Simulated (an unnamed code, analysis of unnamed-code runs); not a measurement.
**H_O in Al2O3 (R-3c), charge +1**

Aim: the structure, spin and electronic states of H_O in Al2O3 (R-3c) with charge +1. The model is a cell of 80 host atoms with 1 O taken out and 1 H put in.

Calculated with the unnamed code; plane-wave PAW DFT, r2SCAN; relaxation and single points of a defect supercell at fixed charge in a uniform background.

## Step 1: Set-up

The cell holds 80 atoms: 32 Al, 47 O and 1 H. Its edges and angles: a = 10.260 Å, b = 10.260 Å, c = 10.260 Å, α = 55.3°, β = 55.3°, γ = 55.3°. It derives from Al2O3 (space group R-3c). Nearest the centre at fractional (0.528, 0.375, 0.722): H60 at 0.00 Å, Al52 at 1.86 Å, Al74 at 1.86 Å, Al13 at 1.97 Å, Al11 at 1.97 Å, O6 at 2.52 Å, O39 at 2.52 Å, O18 at 2.62 Å. The cell carries charge +1.

As a file:

```xyz
80
Lattice="4.7585 2.7473 8.6643 -4.7585 2.7473 8.6643 0.0000 -5.4947 8.6643" Properties=species:S:1:pos:R:3 pbc="T T T"
Al    0.0000    0.0000   11.0718
Al    0.0000    0.0000    4.5735
Al    0.0000    0.0000    8.4230
Al    0.0000    0.0000    1.9247
O    -0.9215    1.3737    7.5813
O     0.7289    1.4849    5.4152
O    -0.7289   -1.4849    7.5813
O     1.6504    0.1112    7.5813
O     0.9215   -1.3737    5.4152
O    -1.6504   -0.1112    5.4152
Al    0.0000   -2.7473   15.4039
Al    0.0000   -2.7473    8.9057
Al    0.0000   -2.7473   12.7552
Al    0.0000   -2.7473    6.2569
O    -0.9215   -1.3737   11.9135
O     0.7289   -1.2625    9.7474
O    -0.7289   -4.2322   11.9135
O     1.6504   -2.6361   11.9135
O     0.9215   -4.1210    9.7474
O    -1.6504   -2.8586    9.7474
Al   -2.3793    1.3737   15.4039
Al   -2.3793    1.3737    8.9057
Al   -2.3793    1.3737   12.7552
Al   -2.3793    1.3737    6.2569
O    -3.3008    2.7473   11.9135
O    -1.6504    2.8586    9.7474
O    -3.1082   -0.1112   11.9135
O    -0.7289    1.4849   11.9135
O    -1.4578    0.0000    9.7474
O    -4.0297    1.2625    9.7474
Al   -2.3793   -1.3737   19.7361
Al   -2.3793   -1.3737   13.2379
Al   -2.3793   -1.3737   17.0873
Al   -2.3793   -1.3737   10.5891
O    -3.3008    0.0000   16.2456
O    -1.6504    0.1112   14.0795
O    -3.1082   -2.8586   16.2456
O    -0.7289   -1.2625   16.2456
O    -1.4578   -2.7473   14.0795
O    -4.0297   -1.4849   14.0795
Al    2.3793    1.3737   15.4039
Al    2.3793    1.3737    8.9057
Al    2.3793    1.3737   12.7552
Al    2.3793    1.3737    6.2569
O     1.4578    2.7473   11.9135
O     3.1082    2.8586    9.7474
O     1.6504   -0.1112   11.9135
O     4.0297    1.4849   11.9135
O     3.3008    0.0000    9.7474
O     0.7289    1.2625    9.7474
Al    2.3793   -1.3737   19.7361
Al    2.3793   -1.3737   13.2379
Al    2.3793   -1.3737   17.0873
Al    2.3793   -1.3737   10.5891
O     1.4578    0.0000   16.2456
O     3.1082    0.1112   14.0795
O     1.6504   -2.8586   16.2456
O     4.0297   -1.2625   16.2456
O     3.3008   -2.7473   14.0795
H     0.7289   -1.4849   14.0795
Al    0.0000    2.7473   19.7361
Al    0.0000    2.7473   13.2379
Al    0.0000    2.7473   17.0873
Al    0.0000    2.7473   10.5891
O    -0.9215    4.1210   16.2456
O     0.7289    4.2322   14.0795
O    -0.7289    1.2625   16.2456
O     1.6504    2.8586   16.2456
O     0.9215    1.3737   14.0795
O    -1.6504    2.6361   14.0795
Al    0.0000    0.0000   24.0683
Al    0.0000    0.0000   17.5700
Al    0.0000    0.0000   21.4195
Al    0.0000    0.0000   14.9212
O    -0.9215    1.3737   20.5778
O     0.7289    1.4849   18.4117
O    -0.7289   -1.4849   20.5778
O     1.6504    0.1112   20.5778
O     0.9215   -1.3737   18.4117
O    -1.6504   -0.1112   18.4117
```

Known beforehand: the electronic dielectric constant, (3.26, 3.26, 3.22), and the static one, (9.13, 9.13, 11.02), computed on the host (DFPT, PBEsol, on the LDA cell), and a cell off the functional's own equilibrium shifts the ionic part.

The cell's shortest repeat is 9.5 Å.

## Step 2: Geometry, r2SCAN

Random displacements of about 0.05 Å break the site symmetry at the start, so that the relaxation can reach a distorted minimum if there is one. Forces are taken at the zone centre alone. The cell holds 1 electron fewer than the neutral one, with a uniform background that keeps it neutral on the whole.

Contents of qp1.relax_smeared/input.yaml:

```yaml
crystal:
  lattice:
    - [2.3792723, 1.37367352, 4.33216859]
    - [-2.3792723, 1.37367352, 4.33216859]
    - [0.0, -2.74734699, 4.3321686]
  atoms:
    - { symbol: Al, position: [0.85190335, 0.85190335, 0.85190335] }
    - { symbol: Al, position: [0.35190335, 0.35190335, 0.35190335] }
    - { symbol: Al, position: [0.64809665, 0.64809665, 0.64809665] }
    - { symbol: Al, position: [0.14809665, 0.14809665, 0.14809665] }
    - { symbol: O, position: [0.5563484, 0.9436516, 0.25] }
    - { symbol: O, position: [0.75, 0.4436516, 0.0563484] }
    - { symbol: O, position: [0.25, 0.5563484, 0.9436516] }
    - { symbol: O, position: [0.9436516, 0.25, 0.5563484] }
    - { symbol: O, position: [0.4436516, 0.0563484, 0.75] }
    - { symbol: O, position: [0.0563484, 0.75, 0.4436516] }
  supercell: [2, 2, 2]
  defects: [{ substitution: { at: 59, symbol: H } }]
total_charge: 1
basis:
  ecutwfc: 500
  xc_grid: 2
hamiltonian:
  xc: r2scan
kpoints:
  mp_grid: { grid: [1, 1, 1] }
scf:
  occupations: { method: fermi_dirac, width: 0.01 }
  max_iter: 100
output:
  forces: true
  charged_corrections: { epsilon: [3.26, 3.26, 3.22], static_epsilon: [9.13, 9.13, 11.02] }
relax:
  f_tol: 0.01
  max_steps: 80
  random_displacement: { amplitude: 0.05, seed: 8852 }
checkpoint:
  write: "../qp1.relax_smeared.run"
  compress: false
  write_wavefunctions: true
  write_every: 100000
```

On the command line:

```
$ dft run input.yaml --threads 4 --pin off --max-ram 14131MiB --backend cpu --events-out ev --progress --plain --runs-dir out
```

Numbers of over 12 decimals in the logs are rounded to 6 here.

Log:

```text
[... repeated set-up lines and file paths are left out, and long positions are rounded to six places ...]
Engine: dft, aarch64-unknown-linux-gnu
Pseudopotentials: kind: paw
Pseudopotential: Al, paw, valence charge 3, recommended cutoff 500 eV (meta_gga), Al.paw
Pseudopotential: O, paw, valence charge 6, recommended cutoff 500 eV (meta_gga), O.paw
Pseudopotential: H, paw, valence charge 1, recommended cutoff 500 eV (meta_gga), H.paw
Functional definition: r2SCAN
  parameter k0 = 0.174
  parameter k1 = 0.065
  parameter a1 = 4.9479
  exchange = r2scan_x(k0 = k0, k1 = k1, a1 = a1)
  correlation = r2scan_c
Crystal: 80 atoms, lattice volume = 679.633 Å³
Basis set: ecut = 500 eV, 17281 PW (Γ), exchange–correlation on 150×150×150 points (8 copies of the dense FFT grid, shifted against one another)
Bands: 269, of which v1, the nominal top of the filled ones, is band 189 counted from 1 (188 counted from 0)
Symmetry: 1 space group operations
k-points: 1
Non-local potential: Al, projectors of the file, l = 0: 2, l = 1: 2, l = 2: 1
Non-local potential: O, projectors of the file, l = 0: 2, l = 1: 2, l = 2: 1
Non-local potential: H, projectors of the file, l = 0: 2, l = 1: 1
PAW form: soft (Blöchl's): semilocal exchange-correlation on the pseudo side does not see the compensation charge
PAW frozen core: Al, regenerated for the run's functional (the file was generated under x = pbe(κ = 0.804, μ = 0.219515), c = pbe(β = 0.066725))
PAW frozen core: O, regenerated for the run's functional (the file was generated under x = pbe(κ = 0.804, μ = 0.219515), c = pbe(β = 0.066725))
PAW one-centre angular grid: Al, 302 points (default); XC on 160 Gauss nodes
PAW one-centre angular grid: O, 302 points (default); XC on 160 Gauss nodes
PAW one-centre angular grid: H, 302 points (default); XC on 160 Gauss nodes
Initial density: superposition of atomic densities (neutral atoms scaled as one to the charged cell's electrons: chi_scale 0, normalization atom), corrected by the library's trained network
Initial wavefunctions: pseudopotential atomic-orbital guess
Functional: x = r2scan, c = r2scan; τ floored in thin density (d = 2e-4 eV/Å³)
SCF iter   1: F=—  HF=-44173.111919 eV  |F-HF|=—  |Δ(HF+E_count)|=         —  Δρ=1.31e-2  dr2=1.52e0  dr2_τ=5.23e0  ethr=1.77e-3  ⟨swp⟩=7.0  Hψ=1331  notcnv=0  defer=57
preconditioner: auto → Resta (q_TF=auto, 2.474 Å⁻¹)  ε∞=3.2  [insulator: Δε(μ)=6.430 eV  Ē_g=18.844 eV  σ=0.010 eV  W_gap=1.00  n_scr=174 (ndim 8)  ℏωp=27.7 eV  f_vac=0.000  D(μ)=0.00/eV (n_scr^D=0)  ε∞_Penn≈3.2]
SCF iter   2: F=—  HF=-44176.885041 eV  |F-HF|=—  |Δ(HF+E_count)|=    3.77e0  Δρ=6.62e-3  dr2=3.13e-1  dr2_τ=2.13e-2  ethr=4.03e-4  ⟨swp⟩=3.0  Hψ=506  notcnv=0  defer=76
SCF iter   3: F=—  HF=-44176.833317 eV  |F-HF|=—  |Δ(HF+E_count)|=   5.17e-2  Δρ=1.98e-3  dr2=1.65e-2  dr2_τ=1.79e-3  ethr=8.29e-5  ⟨swp⟩=3.0  Hψ=343  notcnv=0  defer=76
SCF iter   4: F=—  HF=-44176.831959 eV  |F-HF|=—  |Δ(HF+E_count)|=   1.36e-3  Δρ=5.49e-4  dr2=1.77e-3  dr2_τ=1.55e-4  ethr=4.36e-6  ⟨swp⟩=2.0  Hψ=456  notcnv=0  defer=76
SCF iter   5: F=—  HF=-44176.832181 eV  |F-HF|=—  |Δ(HF+E_count)|=   2.22e-4  Δρ=2.35e-4  dr2=2.54e-4  dr2_τ=4.45e-5  ethr=4.67e-7  ⟨swp⟩=2.0  Hψ=386  notcnv=0  defer=76
SCF iter   6: F=—  HF=-44176.832154 eV  |F-HF|=—  |Δ(HF+E_count)|=   2.74e-5  Δρ=6.11e-5  dr2=2.44e-5  dr2_τ=1.29e-6  ethr=6.72e-8  ⟨swp⟩=2.0  Hψ=381  notcnv=0  defer=76
SCF iter   7: F=-44176.832151 eV  HF=-44176.832151 eV  |F-HF|=4.19e-8  |Δ(HF+E_count)|=   3.00e-6  Δρ=1.14e-5  dr2=6.08e-7  dr2_τ=9.27e-8  ethr=6.61e-10  ⟨swp⟩=3.0  Hψ=1009  notcnv=0
SCF 1 converged in 7 iterations: F = -44176.832151 eV  dr2 = 6.08e-7
  greatest PAW one-centre occupation: 0.868 electrons in one spin orbital (limit 2), on the O atom at site 54 (counted from 0), in its partial waves of l = 0
relax step   1: F+E_penalty+E_count = -44176.83215094 eV  Δ(F+E_penalty+E_count) = +0.000e0 eV  max|allowed force component| = 2.528e0 eV/Å  Δτ_max = 0.0000 Å  (7 SCF iters, dr2 threshold 2.50e-6 eV, accepted)
[... the SCF cycles and remarks between the steps are left out from here to the last step ...]
relax step   2: F+E_penalty+E_count = -44178.88048263 eV  Δ(F+E_penalty+E_count) = -2.048e0 eV  max|allowed force component| = 1.171e0 eV/Å  Δτ_max = 0.0976 Å  (6 SCF iters, dr2 threshold 1.00e-4 eV, accepted)
relax step   3: F+E_penalty+E_count = -44179.53197583 eV  Δ(F+E_penalty+E_count) = -6.515e-1 eV  max|allowed force component| = 7.145e-1 eV/Å  Δτ_max = 0.1978 Å  (5 SCF iters, dr2 threshold 8.57e-5 eV, accepted)
relax step   4: F+E_penalty+E_count = -44179.71822234 eV  Δ(F+E_penalty+E_count) = -1.862e-1 eV  max|allowed force component| = 1.020e-1 eV/Å  Δτ_max = 0.1405 Å  (5 SCF iters, dr2 threshold 1.00e-4 eV, accepted)
relax step   5: F+E_penalty+E_count = -44179.72136471 eV  Δ(F+E_penalty+E_count) = -3.142e-3 eV  max|allowed force component| = 3.118e-2 eV/Å  Δτ_max = 0.0087 Å  (5 SCF iters, dr2 threshold 6.51e-7 eV, accepted)
SCF iter   1: F=—  HF=-44179.721426 eV  |F-HF|=—  |Δ(HF+E_count)|=         —  Δρ=1.36e-4  dr2=2.16e-4  dr2_τ=6.87e-4  ethr=6.06e-7  ⟨swp⟩=4.0  Hψ=631  notcnv=0  defer=76
SCF iter   2: F=—  HF=-44179.721394 eV  |F-HF|=—  |Δ(HF+E_count)|=   3.29e-5  Δρ=7.78e-5  dr2=6.05e-5  dr2_τ=9.32e-7  ethr=5.71e-8  ⟨swp⟩=2.0  Hψ=451  notcnv=0  defer=76
SCF iter   3: F=—  HF=-44179.721692 eV  |F-HF|=—  |Δ(HF+E_count)|=   2.98e-4  Δρ=2.04e-5  dr2=2.22e-6  dr2_τ=3.78e-7  ethr=1.60e-8  ⟨swp⟩=2.0  Hψ=335  notcnv=0  defer=76
SCF iter   4: F=—  HF=-44179.721692 eV  |F-HF|=—  |Δ(HF+E_count)|=   1.90e-7  Δρ=8.30e-6  dr2=3.26e-7  dr2_τ=3.92e-8  ethr=5.88e-10  ⟨swp⟩=2.0  Hψ=366  notcnv=0  defer=76
SCF iter   5: F=-44179.721692 eV  HF=-44179.721692 eV  |F-HF|=2.74e-9  |Δ(HF+E_count)|=   9.30e-9  Δρ=2.05e-6  dr2=2.13e-8  dr2_τ=4.49e-9  ethr=2.65e-11  ⟨swp⟩=4.0  Hψ=769  notcnv=0
SCF 6 converged in 5 iterations: F = -44179.721692 eV  dr2 = 2.13e-8
relax step   6: F+E_penalty+E_count = -44179.72169186 eV  Δ(F+E_penalty+E_count) = -3.272e-4 eV  max|allowed force component| = 2.499e-3 eV/Å  Δτ_max = 0.0031 Å  (5 SCF iters, accepted)
NSCF: frozen V_eff on 1 k-points
the band table was solved once a step of the walk had ended and its energy, with any forces and stress, was formed, with the checks that follow a solve (1314 applications of the Hamiltonian). They found nothing against the state; [...]
iter 1 solved again at ethr=5.64e-12 eV; its pass at ethr=3.10e-3 eV (dr2=2.13e-8 eV) is discarded
SCF iter   1: F=—  HF=-44179.721692 eV  |F-HF|=—  |Δ(HF+E_count)|=         —  Δρ=2.05e-6  dr2=2.14e-8  dr2_τ=4.48e-9  ethr=5.64e-12  ⟨swp⟩=1.0  Hψ=749  notcnv=0
SCF iter   2: F=-44179.721692 eV  HF=-44179.721692 eV  |F-HF|=4.07e-10  |Δ(HF+E_count)|=   1.43e-9  Δρ=1.09e-6  dr2=6.29e-9  dr2_τ=4.08e-10  ethr=5.64e-12  ⟨swp⟩=3.0  Hψ=562  notcnv=0
SCF 7 converged in 2 iterations: F = -44179.721692 eV  dr2 = 6.29e-9
NSCF: frozen V_eff on 1 k-points
the band table was solved once a step of the walk had ended and its energy, with any forces and stress, was formed, with the checks that follow a solve (891 applications of the Hamiltonian). They found nothing against the state; [...]
SCF converged after 2 iterations
Free energy (F): -44179.721692 eV
Harris-Foulkes:  -44179.721692 eV  (|F-HF|=4.07e-10)
Internal energy: -44179.721692 eV  (E = F + TS)
E sigma→0 (E₀):  -44179.721692 eV
Fermi energy:    10.884592 eV
--- Per-component energies (eV) ---
  E_band       = 243.456338
  E_kinetic    = 9361.291320
  E_local      = -15876.500379  (includes V_loc(G=0)·N_el)
  E_nonlocal   = 2498.791436
  E_hartree    = 5950.092703
  E_xc         = -4735.549971
  E_vxc        = -6122.414741  (∫ρ·V_xc dr)
  E_paw        = -22692.109212  (= ΣΔE_a)
  E_vpaw       = -1888.555055  (= ΣTr[D̂ρ^β])
  E_aug_tail   = 0.048055  (compensation charges beyond the density's cutoff)
  E_vtau       = 370.610501  (kinetic-family band-sum trace: ∫τ·v_τ [+ j·A + Jᵃ·Aᵃ] dr)
  E_ewald      = -18682.360964
  E_core_change = -3.424680  (= ΣΔE_core)
  E_smearing   = -0.000000  (= −TS)
  E_closure    = 0.000000  (closes the sum)
  E_deformation_potential = 18.626778  (in the stress; not in F)
  Σ components = -44179.721692   (vs F -44179.721692, Δ=0.00e0)
--- Forces (eV/Å), atoms counted from 1 ---
  atom   1  Al     0.00000658     0.00033992     0.00020144
  atom   2  Al    -0.00011158     0.00024301     0.00056694
  [... 3 atoms left out ...]
  atom   6  O     -0.00000638     0.00078573     0.00040163
  [... 4 atoms left out ...]
  atom  11  Al    -0.00000218     0.00126964    -0.00249353
  [... 1 atom left out ...]
  atom  13  Al     0.00061975    -0.00004016     0.00247704
  [... 4 atoms left out ...]
  atom  18  O     -0.00059756    -0.00007474    -0.00045630
  [... 19 atoms left out ...]
  atom  38  O      0.00001147    -0.00014863     0.00036979
  atom  39  O      0.00125264     0.00055982    -0.00069992
  [... 12 atoms left out ...]
  atom  52  Al    -0.00121038    -0.00107752     0.00179285
  [... 4 atoms left out ...]
  atom  57  O     -0.00033819     0.00007091     0.00007003
  [... 2 atoms left out ...]
  atom  60  H     -0.00000740     0.00009894     0.00021409
  [... 13 atoms left out ...]
  atom  74  Al    -0.00024706    -0.00208016    -0.00129844
  [... 6 atoms left out ...]
  max |Σ_I F_I| component: 1.38e-3 eV/Å
--- Charged-cell corrections in eV (Makov–Payne, q = +1.000 e, ε = [9.130, 9.130, 11.020]) ---
  F (periodic)     = -44179.721692  (uncorrected; the corrections below are reported, never added to it)
  E_corr1          = +0.243304  (monopole, q²α_M/2ε̄L, of the cell on which ε is isotropic)
  F Makov-Payne    = -44179.478388  (F + E_corr1; no measured alignment; for a localised charge, not one spread in a band: unchecked)
  no potential alignment in this run, which stands beside a crystal: run the host's input off dft write-host-input, and read the two finished runs by dft place-levels (neither reads a slab, a wire or a sheet, whose cell leaves a vacuum)
--- Band table (eV) ---
  k-point 0: bands = ["-12.8914", "-11.9782", "-11.9070", "-11.8737", [... 261 left out ...] "21.4333", "21.4410", "21.4764", "21.5074"]
--- Relaxed structure (6 steps of the walk, 6 accepted, 0 SCFs on fresh bases) ---
  F+E_penalty+E_count = -44179.72169186 eV   max|allowed force component| = 2.499e-3 eV/Å
  atoms:
    - { symbol: Al, position: [0.426132, 0.425826, 0.426677] }
    - { symbol: Al, position: [0.174539, 0.174616, 0.178179] }
    [... 3 atoms left out ...]
    - { symbol: O, position: [0.377188, 0.225608, 0.020865] }
    [... 4 atoms left out ...]
    - { symbol: Al, position: [0.419002, 0.429475, 0.936922] }
    [... 1 atom left out ...]
    - { symbol: Al, position: [0.313007, 0.320102, 0.830912] }
    [... 4 atoms left out ...]
    - { symbol: O, position: [0.472185, 0.127742, 0.777796] }
    [... 19 atoms left out ...]
    - { symbol: O, position: [0.472124, 0.621834, 0.777736] }
    - { symbol: O, position: [0.229054, 0.523972, 0.872737] }
    [... 12 atoms left out ...]
    - { symbol: Al, position: [0.682636, 0.164983, 0.672223] }
    [... 4 atoms left out ...]
    - { symbol: O, position: [0.622483, 0.280842, 0.967142] }
    [... 2 atoms left out ...]
    - { symbol: H, position: [0.539533, 0.374786, 0.710382] }
    [... 13 atoms left out ...]
    - { symbol: Al, position: [0.577694, 0.584601, 0.567280] }
    [... 6 atoms left out ...]
```

The job ended after 58 s (4 threads of Arm Neoverse V1, shared host; peak memory 1.2 GiB).

Relaxation path:

| step | energy less that of the first step (eV) | largest force component (eV/Å) |
| --- | --- | --- |
| 1 | 0.0000 | 2.5283 |
| 2 | -2.0483 | 1.1710 |
| 3 | -2.6998 | 0.7145 |
| 4 | -2.8861 | 0.1020 |
| 5 | -2.8892 | 0.0312 |
| 6 | -2.8895 | 0.0025 |

The atoms that moved most (Å, from the sites as typed, ahead of the random displacement, the mean shift of all atoms taken out):

| atom | dx | dy | dz | length |
| --- | --- | --- | --- | --- |
| H60 | 0.056 | 0.097 | 0.000 | 0.112 |
| Al74 | -0.032 | 0.079 | 0.067 | 0.109 |
| Al52 | 0.085 | 0.012 | -0.067 | 0.109 |
| Al11 | -0.049 | -0.066 | 0.068 | 0.107 |
| Al13 | -0.033 | -0.076 | -0.068 | 0.107 |
| O6 | -0.007 | 0.060 | -0.009 | 0.061 |
| O39 | 0.055 | 0.024 | 0.009 | 0.061 |
| O57 | -0.024 | 0.029 | -0.037 | 0.053 |

The largest force component ends at 0.0025 eV/Å, within the tolerance of 0.01 eV/Å. The energy fell by 2.89 eV, counted from the randomly displaced start.

Neighbours of H60 at the end:

| atom | distance (Å) |
| --- | --- |
| Al52 | 1.910 |
| Al74 | 1.910 |
| Al13 | 2.160 |
| Al11 | 2.160 |
| O6 | 2.563 |
| O39 | 2.563 |
| O18 | 2.614 |
| O38 | 2.614 |
| O47 | 2.641 |
| O55 | 2.641 |

(Continued in part 2 of 2.)

[Logs are printed without paths, hosts, clocks, repeated set-up lines and the standing remarks that a program may print on its own settings, such as how far it seeks lower states.]

[Hosts, paths, dates, database ids (printed as entryN), source tags and the programs' standing remarks are cut or masked in the printed files.]

[A defect's name tells the site on which it was built; relaxed atoms can leave that site.]

[For some hosts the program warned that the k-mesh of the response run may be too coarse for force constants and the static dielectric constant; such warnings are not shown here.]
